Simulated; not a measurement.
# HfNCl (layers cut from the bulk crystal): band gap by G0W0 on PBE

Wanted: the fundamental gap of HfNCl (layers cut from the bulk crystal) with a many-body correction, and what it costs.

Method: PBE, then G0W0 on it, plane waves, PAW.

### 1. Set-up

The cell holds 6 atoms: 2 Cl, 2 Hf and 2 N. Cell: a = 3.565 Å, b = 3.565 Å, c = 39.600 Å, α = 90.0°, β = 90.0°, γ = 120.0°. It derives from HfNCl. Vacuum lies along c.

The start is a generated structure, not a measured one. At the settings of the band run the largest force is still 0.10 eV/Å. Spin-orbit coupling is left out unless a step names it. The Coulomb interaction is cut off across the vacuum.

### 2. Relaxing the structure

A relaxation at this level of theory: leftover forces would pass straight into the levels.

This step: DFT, PBE-D3(BJ), plane waves, PAW; PAW set soft_1.

input.yaml reads:

```yaml
crystal:
  lattice:
    - [3.5645868966, 0.0, 0.0]
    - [-1.7822934483, 3.0870228064, 0.0]
    - [0.0, 0.0, 39.6]
  atoms:
    - { symbol: Cl, position: [0.60859888, 0.39140112, 0.4216514297] }
    - { symbol: Hf, position: [0.94193222, 0.05806778, 0.467224368] }
    - { symbol: "N", position: [0.27526555, 0.72473445, 0.478434524] }
    - { symbol: "N", position: [0.94193222, 0.05806778, 0.521565476] }
    - { symbol: Hf, position: [0.27526555, 0.72473445, 0.532775632] }
    - { symbol: Cl, position: [0.60859888, 0.39140112, 0.5783485703] }
  periodic: [true, true, false]
kpoints:
  mp_grid: { grid: [9, 9, 1] }
hamiltonian:
  xc: pbe
  dispersion: d3bj
  pseudopotentials: { kind: paw, paw: { folder: soft_1 } }
scf:
  occupations: { method: fermi_dirac, width: 0.02 }
relax:
  f_tol: 0.01
  max_steps: 100
  cell: {}
```

Run with:

```sh
> dft run input.yaml --threads 4 --pin off --max-ram 17510MiB --backend cpu --events-out ev --progress --plain --runs-dir out
```

Numbers of over 12 decimals in the logs are rounded to 6 here.

The log of the run:

```text
Engine: dft, aarch64-unknown-linux-gnu
Pseudopotentials: kind: paw
Pseudopotential: Cl, paw, valence charge 7, recommended cutoff 420 eV (normal), soft_1/Cl.paw
Pseudopotential: Hf, paw, valence charge 26, recommended cutoff 420 eV (normal), soft_1/Hf.paw
Pseudopotential: N, paw, valence charge 5, recommended cutoff 420 eV (normal), soft_1/N.paw
Functional definition: PBE
  parameter kappa = 0.804
  parameter beta = 0.066725
  exchange = pbe_x(kappa = kappa, mu = beta*pi^2/3)
  correlation = pbe_c(beta = beta)
Crystal: 6 atoms, lattice volume = 435.757 Å³
Basis set: ecut = 420 eV, 8395 PW (Γ), exchange–correlation on 48×48×540 points (8 copies of the dense FFT grid, shifted against one another)
Bands: 46, of which v1, the nominal top of the filled ones, is band 38 counted from 1 (37 counted from 0)
Symmetry: 12 space group operations
Space group: P-3m1 (ITA 164), of the structure as read, at distance tolerance 7.6e-5 Å
k-points: 12 of 81
Non-local potential: Cl, projectors of the file, l = 0: 2, l = 1: 2, l = 2: 1
Non-local potential: Hf, projectors of the file, l = 0: 3, l = 1: 2, l = 2: 2, l = 3: 3
Non-local potential: N, projectors of the file, l = 0: 2, l = 1: 2, l = 2: 1
PAW form: soft (Blöchl's): semilocal exchange-correlation on the pseudo side does not see the compensation charge
PAW one-centre angular grid: Cl, 110 points (default); XC on 64 Gauss nodes
PAW one-centre angular grid: Hf, 590 points (default); XC on 64 Gauss nodes
PAW one-centre angular grid: N, 110 points (default); XC on 64 Gauss nodes
Initial density: superposition of atomic densities (neutral atoms: chi_scale 0, normalization atom)
Initial wavefunctions: pseudopotential atomic-orbital guess
Functional: x = pbe(κ = 0.804, μ = 0.219515), c = pbe(β = 0.066725)
SCF iter   1: F=—  HF=-34391.052635 eV  |F-HF|=—  |Δ(HF+E_count)|=         —  Δρ=6.82e-2  dr2=2.80e1  ethr=3.10e-3  ⟨swp⟩=11.7  Hψ=3262  notcnv=0
preconditioner: auto → Resta (q_TF=auto, 2.039 Å⁻¹)  ε∞=1.8  [insulator: Δε(μ)=2.840 eV  Ē_g=16.744 eV  σ=0.020 eV  W_gap=1.00  n_scr=30 (ndim 8)  ℏωp=15.1 eV  f_vac=0.763  D(μ)=0.00/eV (n_scr^D=0)  ε∞_Penn≈1.8  vacuum switching on, ρ_ref=2.0e-2 e/Å³]
SCF iter   2: F=—  HF=-34385.150403 eV  |F-HF|=—  |Δ(HF+E_count)|=    5.90e0  Δρ=4.10e-2  dr2=6.81e0  ethr=3.10e-3  ⟨swp⟩=5.2  Hψ=1636  notcnv=0  defer=35
SCF iter   3: F=—  HF=-34383.723301 eV  |F-HF|=—  |Δ(HF+E_count)|=    1.43e0  Δρ=1.09e-2  dr2=3.98e-1  ethr=3.10e-3  ⟨swp⟩=4.5  Hψ=1465  notcnv=0  defer=28
SCF iter   4: F=—  HF=-34383.702982 eV  |F-HF|=—  |Δ(HF+E_count)|=   2.03e-2  Δρ=3.49e-3  dr2=1.03e-1  ethr=5.23e-4  ⟨swp⟩=4.2  Hψ=1175  notcnv=0  defer=28
SCF iter   5: F=—  HF=-34383.691158 eV  |F-HF|=—  |Δ(HF+E_count)|=   1.18e-2  Δρ=1.21e-3  dr2=9.12e-3  ethr=1.36e-4  ⟨swp⟩=4.6  Hψ=1236  notcnv=0  defer=28
SCF iter   6: F=—  HF=-34383.688689 eV  |F-HF|=—  |Δ(HF+E_count)|=   2.47e-3  Δρ=5.18e-4  dr2=9.92e-4  ethr=1.20e-5  ⟨swp⟩=3.2  Hψ=1305  notcnv=0  defer=28
SCF iter   7: F=—  HF=-34383.688732 eV  |F-HF|=—  |Δ(HF+E_count)|=   4.28e-5  Δρ=3.41e-4  dr2=6.27e-4  ethr=1.30e-6  ⟨swp⟩=3.2  Hψ=1368  notcnv=0  defer=28
SCF iter   8: F=—  HF=-34383.688534 eV  |F-HF|=—  |Δ(HF+E_count)|=   1.98e-4  Δρ=1.03e-4  dr2=3.67e-5  ethr=8.24e-7  ⟨swp⟩=2.8  Hψ=994  notcnv=0  defer=28
SCF iter   9: F=—  HF=-34383.688635 eV  |F-HF|=—  |Δ(HF+E_count)|=   1.01e-4  Δρ=2.86e-5  dr2=2.35e-6  ethr=4.82e-8  ⟨swp⟩=4.0  Hψ=1387  notcnv=0  defer=28
SCF iter  10: F=—  HF=-34383.688634 eV  |F-HF|=—  |Δ(HF+E_count)|=   6.30e-7  Δρ=8.55e-6  dr2=2.31e-7  ethr=3.09e-9  ⟨swp⟩=3.2  Hψ=1302  notcnv=0  defer=28
SCF iter  11: F=-34383.688634 eV  HF=-34383.688634 eV  |F-HF|=6.70e-9  |Δ(HF+E_count)|=   1.00e-8  Δρ=1.95e-6  dr2=1.16e-8  ethr=1.32e-10  ⟨swp⟩=7.5  Hψ=3179  notcnv=0
SCF 1 converged in 11 iterations: F = -34383.688634 eV  dr2 = 1.16e-8
  greatest PAW one-centre occupation: 0.999 electrons in one spin orbital (limit 2), on the Hf atom at site 4 (counted from 0), in its partial waves of l = 0
relax step   1: F+E_penalty+E_count = -34383.68863436 eV  Δ(F+E_penalty+E_count) = +0.000e0 eV  max|allowed force component| = 1.645e-1 eV/Å  Δτ_max = 0.0000 Å  P = +1.396 N/m  Ω = 435.757 Å³  fix = [c, alpha, beta]  reactions: c +0.000 N/m  (11 SCF iters, dr2 threshold 1.00e-7 eV, accepted)
[...]
relax step   2: F+E_penalty+E_count = -34383.69186779 eV  Δ(F+E_penalty+E_count) = -3.233e-3 eV  max|allowed force component| = 1.124e-1 eV/Å  Δτ_max = 0.0346 Å  P = -0.392 N/m  Ω = 438.187 Å³  energy of the carried Pulay correction = -5.660e-4 eV  fix = [c, alpha, beta]  reactions: c -0.000 N/m  (6 SCF iters, dr2 threshold 6.00e-7 eV, accepted)
[...]
relax step   3: F+E_penalty+E_count = -34383.69399949 eV  Δ(F+E_penalty+E_count) = -2.132e-3 eV  max|allowed force component| = 6.731e-3 eV/Å  Δτ_max = 0.0182 Å  P = -0.087 N/m  Ω = 438.450 Å³  energy of the carried Pulay correction = -6.271e-4 eV  fix = [c, alpha, beta]  reactions: c -0.000 N/m  (6 SCF iters, dr2 threshold 6.00e-7 eV, accepted)
[...]
relax step   4: F+E_penalty+E_count = -34383.69408540 eV  Δ(F+E_penalty+E_count) = -8.591e-5 eV  max|allowed force component| = 6.014e-3 eV/Å  Δτ_max = 0.0010 Å  P = -0.025 N/m  Ω = 438.200 Å³  energy of the carried Pulay correction = -5.691e-4 eV  fix = [c, alpha, beta]  reactions: c -0.000 N/m  (5 SCF iters, dr2 threshold 7.25e-9 eV, accepted)
[...]
relax step   5: F+E_penalty+E_count = -34383.69471473 eV  Δ(F+E_penalty+E_count) = -6.293e-4 eV  max|allowed force component| = 6.066e-3 eV/Å  Δτ_max = 0.0000 Å  P = -0.015 N/m  Ω = 438.200 Å³  fix = [c, alpha, beta]  reactions: c -0.000 N/m  stress off target by 1.50e-2 N/m on what of the cell is left free  SCF on the basis re-selected at this cell (its energy is not comparable with the rows above)  (7 SCF iters)
basis re-selected at this cell: Δ(F+E_penalty+E_count) = -6.293e-4 eV, ΔP = +0.010 N/m vs the last step (what re-selecting the basis moved, of the pressure what is left beyond the Pulay correction that the steps carried, after the strain that the cell walked since its last selection, with what the two solves' SCF thresholds leave and, on support functions, any second-order correction that the steps lacked; it is no m [...]
SCF converged after 7 iterations
Free energy (F): -34383.694715 eV
Harris-Foulkes:  -34383.694715 eV  (|F-HF|=1.24e-7)
Internal energy: -34383.694715 eV  (E = F + TS)
E sigma→0 (E₀):  -34383.694715 eV
Fermi energy:    -5.521124 eV
--- Per-component energies (eV) ---
  E_band       = -1586.218778
  E_kinetic    = 1377.308817
  E_local      = -384424.459727  (includes V_loc(G=0)·N_el)
  E_nonlocal   = 256.053117
  E_hartree    = 191133.729078
  E_xc         = -867.723130
  E_vxc        = -894.478113  (∫ρ·V_xc dr)
  E_paw        = -16971.246737  (= ΣΔE_a)
  E_vpaw       = -168.103513  (= ΣTr[D̂ρ^β])
  E_aug_tail   = 0.002042  (compensation charges beyond the density's cutoff)
  E_ewald      = 175114.003134
  E_disp       = -1.361309  (pairwise vdW)
  E_smearing   = -0.000000  (= −TS)
  E_closure    = -0.000000  (closes the sum)
  Σ components = -34383.694715   (vs F -34383.694715, Δ=0.00e0)
--- Forces (eV/Å), atoms counted from 1 ---
  atom   1  Cl     0.00000000    -0.00000000     0.00056092
  atom   2  Hf     0.00000000    -0.00000000    -0.00606645
  atom   3  N      0.00000000     0.00000000    -0.00467340
  atom   4  N      0.00000000    -0.00000000     0.00467340
  atom   5  Hf     0.00000000     0.00000000     0.00606645
  atom   6  Cl     0.00000000     0.00000000    -0.00056092
  max |Σ_I F_I| component: 4.63e-17 eV/Å
--- 2D stress c σ (N/m, compression-positive) ---
       -0.014965       0.000000      -0.000000
        0.000000      -0.014965      -0.000000
       -0.000000      -0.000000      -0.000000
  P = ½ c Tr σ = -0.0150 N/m
--- Relaxed structure (4 steps of the walk, 4 accepted, 1 SCFs on fresh bases) ---
  F+E_penalty+E_count = -34383.69471473 eV   max|allowed force component| = 6.066e-3 eV/Å   (the final SCF, on the basis selected at the relaxed cell)
  cell:  # Å, volume = 438.2002 Å³
    - [3.574567, 0.0, 0]
    - [-1.787283, 3.095666, 0]
    - [0, 0, 39.6]
  atoms:
    - { symbol: Cl, position: [0.608599, 0.391401, 0.421212] }
    - { symbol: Hf, position: [0.941932, 0.058068, 0.467003] }
    - { symbol: N, position: [0.27526555, 0.72473445, 0.478299] }
    - { symbol: N, position: [0.941932, 0.058068, 0.521701] }
    - { symbol: Hf, position: [0.27526555, 0.72473445, 0.532997] }
    - { symbol: Cl, position: [0.608599, 0.391401, 0.578788] }
```

Run time: 16 s. Hardware: 4 threads of Arm Neoverse V2, shared host; peak memory 0.9 GiB.

Relaxation path:

```
step  energy less that of the first step (eV)  largest force component (eV/Å)  volume (Å³)
   1                                   0.0000                          0.1645       435.76
   2                                  -0.0032                          0.1124       438.19
   3                                  -0.0054                          0.0067       438.45
   4                                  -0.0055                          0.0060       438.20
  5*                                  -0.0061                          0.0061       438.20
```

Relaxation steps marked * repeat the geometry before them on a plane-wave basis chosen anew for their cell, so energy and pressure can jump there.

Forces are held to the 12 operations that the run works with; a distortion that breaks them can't arise in this run.

```
cell as run  before  after  change
      a (Å)   3.565  3.575  +0.3 %
      b (Å)   3.565  3.575  +0.3 %
```

The atoms that moved most (Å, along periodic axes as changes of fractional coordinates times the final cell, across vacuum about the mean position):

| atom | dx | dy | dz | length |
| --- | --- | --- | --- | --- |
| Cl6 | 0.000 | 0.000 | 0.017 | 0.017 |
| Cl1 | 0.000 | 0.000 | -0.017 | 0.017 |
| Hf2 | 0.000 | 0.000 | -0.009 | 0.009 |
| Hf5 | 0.000 | 0.000 | 0.009 | 0.009 |
| N4 | 0.000 | 0.000 | 0.005 | 0.005 |
| N3 | 0.000 | 0.000 | -0.005 | 0.005 |

Final coordinates:

```xyz
6
Lattice="3.5746 0.0000 0.0000 -1.7873 3.0957 0.0000 0.0000 0.0000 39.6000" Properties=species:S:1:pos:R:3
Cl    1.4759    1.2116   16.6800
Hf    3.2632    0.1798   18.4933
N    -0.3114    2.2435   18.9406
N     3.2632    0.1798   20.6594
Hf   -0.3114    2.2435   21.1067
Cl    1.4759    1.2116   22.9200
```

### 3. Bands along the symmetry lines

Levels along a band path, at the cheap level, show where the edges lie and whether the meshes to come will hold them.

This step: DFT, PBE, plane waves, PAW; PAW set soft_1.

The cell differs from the one that the last finished run ended in (c 39.600 → 35.700 Å).

input.yaml reads:

```yaml
crystal:
  lattice:
    - [3.5745666342, 0.0, 0.0]
    - [-1.7872833171, 3.0956655128, 0.0]
    - [0.0, 0.0, 35.7]
  atoms:
    - { symbol: Cl, position: [0.6085988833, 0.3914011167, 0.4126051116] }
    - { symbol: Hf, position: [0.9419322167, 0.0580677833, 0.4633982481] }
    - { symbol: "N", position: [0.27526555, 0.72473445, 0.4759285467] }
    - { symbol: "N", position: [0.9419322167, 0.0580677833, 0.5240714533] }
    - { symbol: Hf, position: [0.27526555, 0.72473445, 0.5366017519] }
    - { symbol: Cl, position: [0.6085988833, 0.3914011167, 0.5873948884] }
  periodic: [true, true, false]
kpoints:
  mp_grid: { grid: [6, 6, 1] }
  band_path:
    path:
      - [0, 0, 0]
      - [0.5, 0, 0]
      - [0.3333333333333, 0.3333333333333, 0]
      - [0, 0, 0]
    npoints: 10
hamiltonian:
  xc: pbe
  pseudopotentials: { kind: paw, paw: { folder: soft_1 } }
scf:
  occupations: { method: fermi_dirac, width: 0.02 }
  n_extra_bands: 6
output:
  eigenvalues: true
  forces: true
  stress: true
  write_density: true
  write_potential: true
  elf: true
  volumetric_format: npy
```

The log of the run:

```text
[...]
Crystal: 6 atoms, lattice volume = 395.044 Å³
Basis set: ecut = 420 eV, 7613 PW (Γ), exchange–correlation on 48×48×480 points (8 copies of the dense FFT grid, shifted against one another)
Bands: 44, of which v1, the nominal top of the filled ones, is band 38 counted from 1 (37 counted from 0)
Symmetry: 12 space group operations
[...]
k-points: 7 of 36
[...]
SCF iter   1: F=—  HF=-34389.671643 eV  |F-HF|=—  |Δ(HF+E_count)|=         —  Δρ=7.14e-2  dr2=2.79e1  ethr=3.10e-3  ⟨swp⟩=11.6  Hψ=1864  notcnv=0
[...]
SCF iter  10: F=-34382.333264 eV  HF=-34382.333264 eV  |F-HF|=1.31e-8  |Δ(HF+E_count)|=   9.58e-8  Δρ=5.08e-6  dr2=6.36e-8  ethr=1.32e-10  ⟨swp⟩=28.1  Hψ=4611  notcnv=0
SCF 1 converged in 10 iterations: F = -34382.333264 eV  dr2 = 6.36e-8
[...]
NSCF: frozen V_eff on 31 k-points
SCF converged after 10 iterations
Free energy (F): -34382.333264 eV
[...]
Internal energy: -34382.333264 eV  (E = F + TS)
E sigma→0 (E₀):  -34382.333264 eV
Fermi energy:    -5.528271 eV
[...]
--- Forces (eV/Å), atoms counted from 1 ---
  atom   1  Cl     0.00000000    -0.00000000    -0.09664519
  atom   2  Hf     0.00000000    -0.00000000    -0.07326777
  atom   3  N      0.00000000     0.00000000    -0.02404244
  atom   4  N     -0.00000000    -0.00000000     0.02404244
  atom   5  Hf     0.00000000     0.00000000     0.07326777
  atom   6  Cl    -0.00000000     0.00000000     0.09664519
  max |Σ_I F_I| component: 3.70e-17 eV/Å
--- 2D stress c σ (N/m, compression-positive) ---
        2.123264       0.000000       0.000000
        0.000000       2.123264       0.000000
        0.000000       0.000000       0.000000
  P = ½ c Tr σ = 2.1233 N/m
--- Band table (eV; the first three rows and the last of 7) ---
  k-point 0: bands = [... 34 lower, -7.9932, -7.9464, -7.9464, -6.7068, -3.1974, -3.1974, -2.7175, -2.0834, ... 2 higher]
  k-point 1: bands = [... 34 lower, -8.3624, -8.3298, -7.9856, -6.8453, -3.0339, -3.0186, -2.4751, -1.8679, ... 2 higher]
  k-point 2: bands = [... 34 lower, -8.6345, -8.1818, -7.8216, -7.2131, -2.6826, -2.6552, -2.0884, -1.4986, ... 2 higher]
  k-point 6: bands = [... 34 lower, -8.8953, -7.9924, -7.9924, -6.8753, -4.3360, -3.1445, -1.3778, -1.3778, ... 2 higher]
```

It took 5.5 s on 4 threads; peak memory 0.81 GiB.

In the SCF lines HF is the Harris–Foulkes energy and dr2 the Hartree energy of the density residual, in eV; the loop may stop once dr2 is under the threshold and the program's other checks hold. Hψ counts applications of the Hamiltonian.

This step gave:

```yaml
filled_bands: 38
gap: 2.369 eV
valence_top_at: k = (0.050, 0.000, 0.000)
conduction_bottom_at: K
least_direct_gap: 2.539 eV
cell_height: 35.7 Å
thickness_between_outer_atoms: 6.240 Å
ionisation_potential_top_face: 6.705 eV
electron_affinity_top_face: 4.336 eV
```

The gap is indirect, with the least direct gap 0.17 eV higher.

Electronic bands along the path, in eV, zero at the top of the highest nominally filled band:

```
  point  band 35  band 36  band 37  band 38  band 39  band 40  band 41  band 42
      Γ    -1.29    -1.24    -1.24     0.00     3.51     3.51     3.99     4.62
halfway    -1.86    -1.58    -1.29    -0.36     3.85     3.86     4.52     5.03
      M    -2.13    -1.33    -0.64    -0.52     3.58     4.32     4.60     5.18
halfway    -1.88    -1.60    -0.75    -0.37     2.81     4.01     5.06     5.32
      K    -2.19    -1.29    -1.29    -0.17     2.37     3.56     5.33     5.33
halfway    -1.71    -1.48    -1.40    -0.43     3.69     4.19     4.71     4.90
      Γ    -1.29    -1.24    -1.24     0.00     3.51     3.51     3.99     4.62
```

ELF in the ca plane at fractional y = 0.058, with atoms of Hf and N within 0.2 Å of it. It is the smooth field of the valence electrons, not physical close to the nuclei.

Values, 5 rows by 16 columns, each cell a mean:
```
0.00 0.01 0.05 0.22 0.81 0.50 0.60 0.67 0.09 0.03 0.01 0.00 0.00 0.00 0.00 0.00
0.01 0.12 0.45 0.28 0.31 0.20 0.46 0.33 0.26 0.43 0.12 0.01 0.00 0.00 0.00 0.00
0.02 0.33 0.75 0.50 0.31 0.50 0.09 0.16 0.54 0.78 0.33 0.02 0.00 0.00 0.00 0.00
0.01 0.20 0.60 0.37 0.21 0.25 0.28 0.20 0.38 0.60 0.20 0.01 0.00 0.00 0.00 0.00
0.00 0.02 0.11 0.19 0.72 0.40 0.67 0.65 0.10 0.08 0.02 0.00 0.00 0.00 0.00 0.00
```
Columns run along c (16.0 Å, from fractional 0.34 to 0.79 of the cell), rows up along a (3.6 Å). Atoms in or near the plane, at fractional coordinates: Hf at (0.46, 0.94), N at (0.52, 0.94).

Valence density in the ca plane at fractional y = 0.058, with atoms of Hf and N within 0.2 Å of it. It is the smooth field of the valence electrons, not physical close to the nuclei.

Ten steps, logarithmic in the rise over the least value, from '0' (0 e/Å³) to '9' (40 e/Å³), each cell a mean:
```
00000000000000000000002799722344310000000000
00000000000000000000001477411234210000000000
00000000000000000000000122111122100000000000
00000000000000000001110011100011100111000000
00000000000000000011110001110001111111100000
00000000000000000001110001100001110111100000
00000000000000000000000111100011100000000000
00000000000000000000001244211222210000000000
00000000000000000000002688622344310000000000
```
Columns run along c (16.0 Å, from fractional 0.21 to 0.66 of the cell), rows up along a (3.6 Å). Atoms in or near the plane, at fractional coordinates: Hf at (0.46, 0.94), N at (0.52, 0.94).

(Part 1 of 2 ends here.)

[Paths, hosts, dates, memory and timing lines, banners, echoed tables and standing remarks are left out of the program output.]

[Logs are printed without paths, hosts, clocks, repeated set-up lines and the standing remarks that a program may print on its own settings, such as how far it seeks lower states.]

[Runs of the session that timed out or met a known fault of the program may be left out.]

[Cells called generated may have been cut or substituted from an entry of the Crystallography Open Database or the Materials Project.]

[Hosts, paths, dates, database ids (printed as entryN), source tags and the programs' standing remarks are cut or masked in the printed files.]
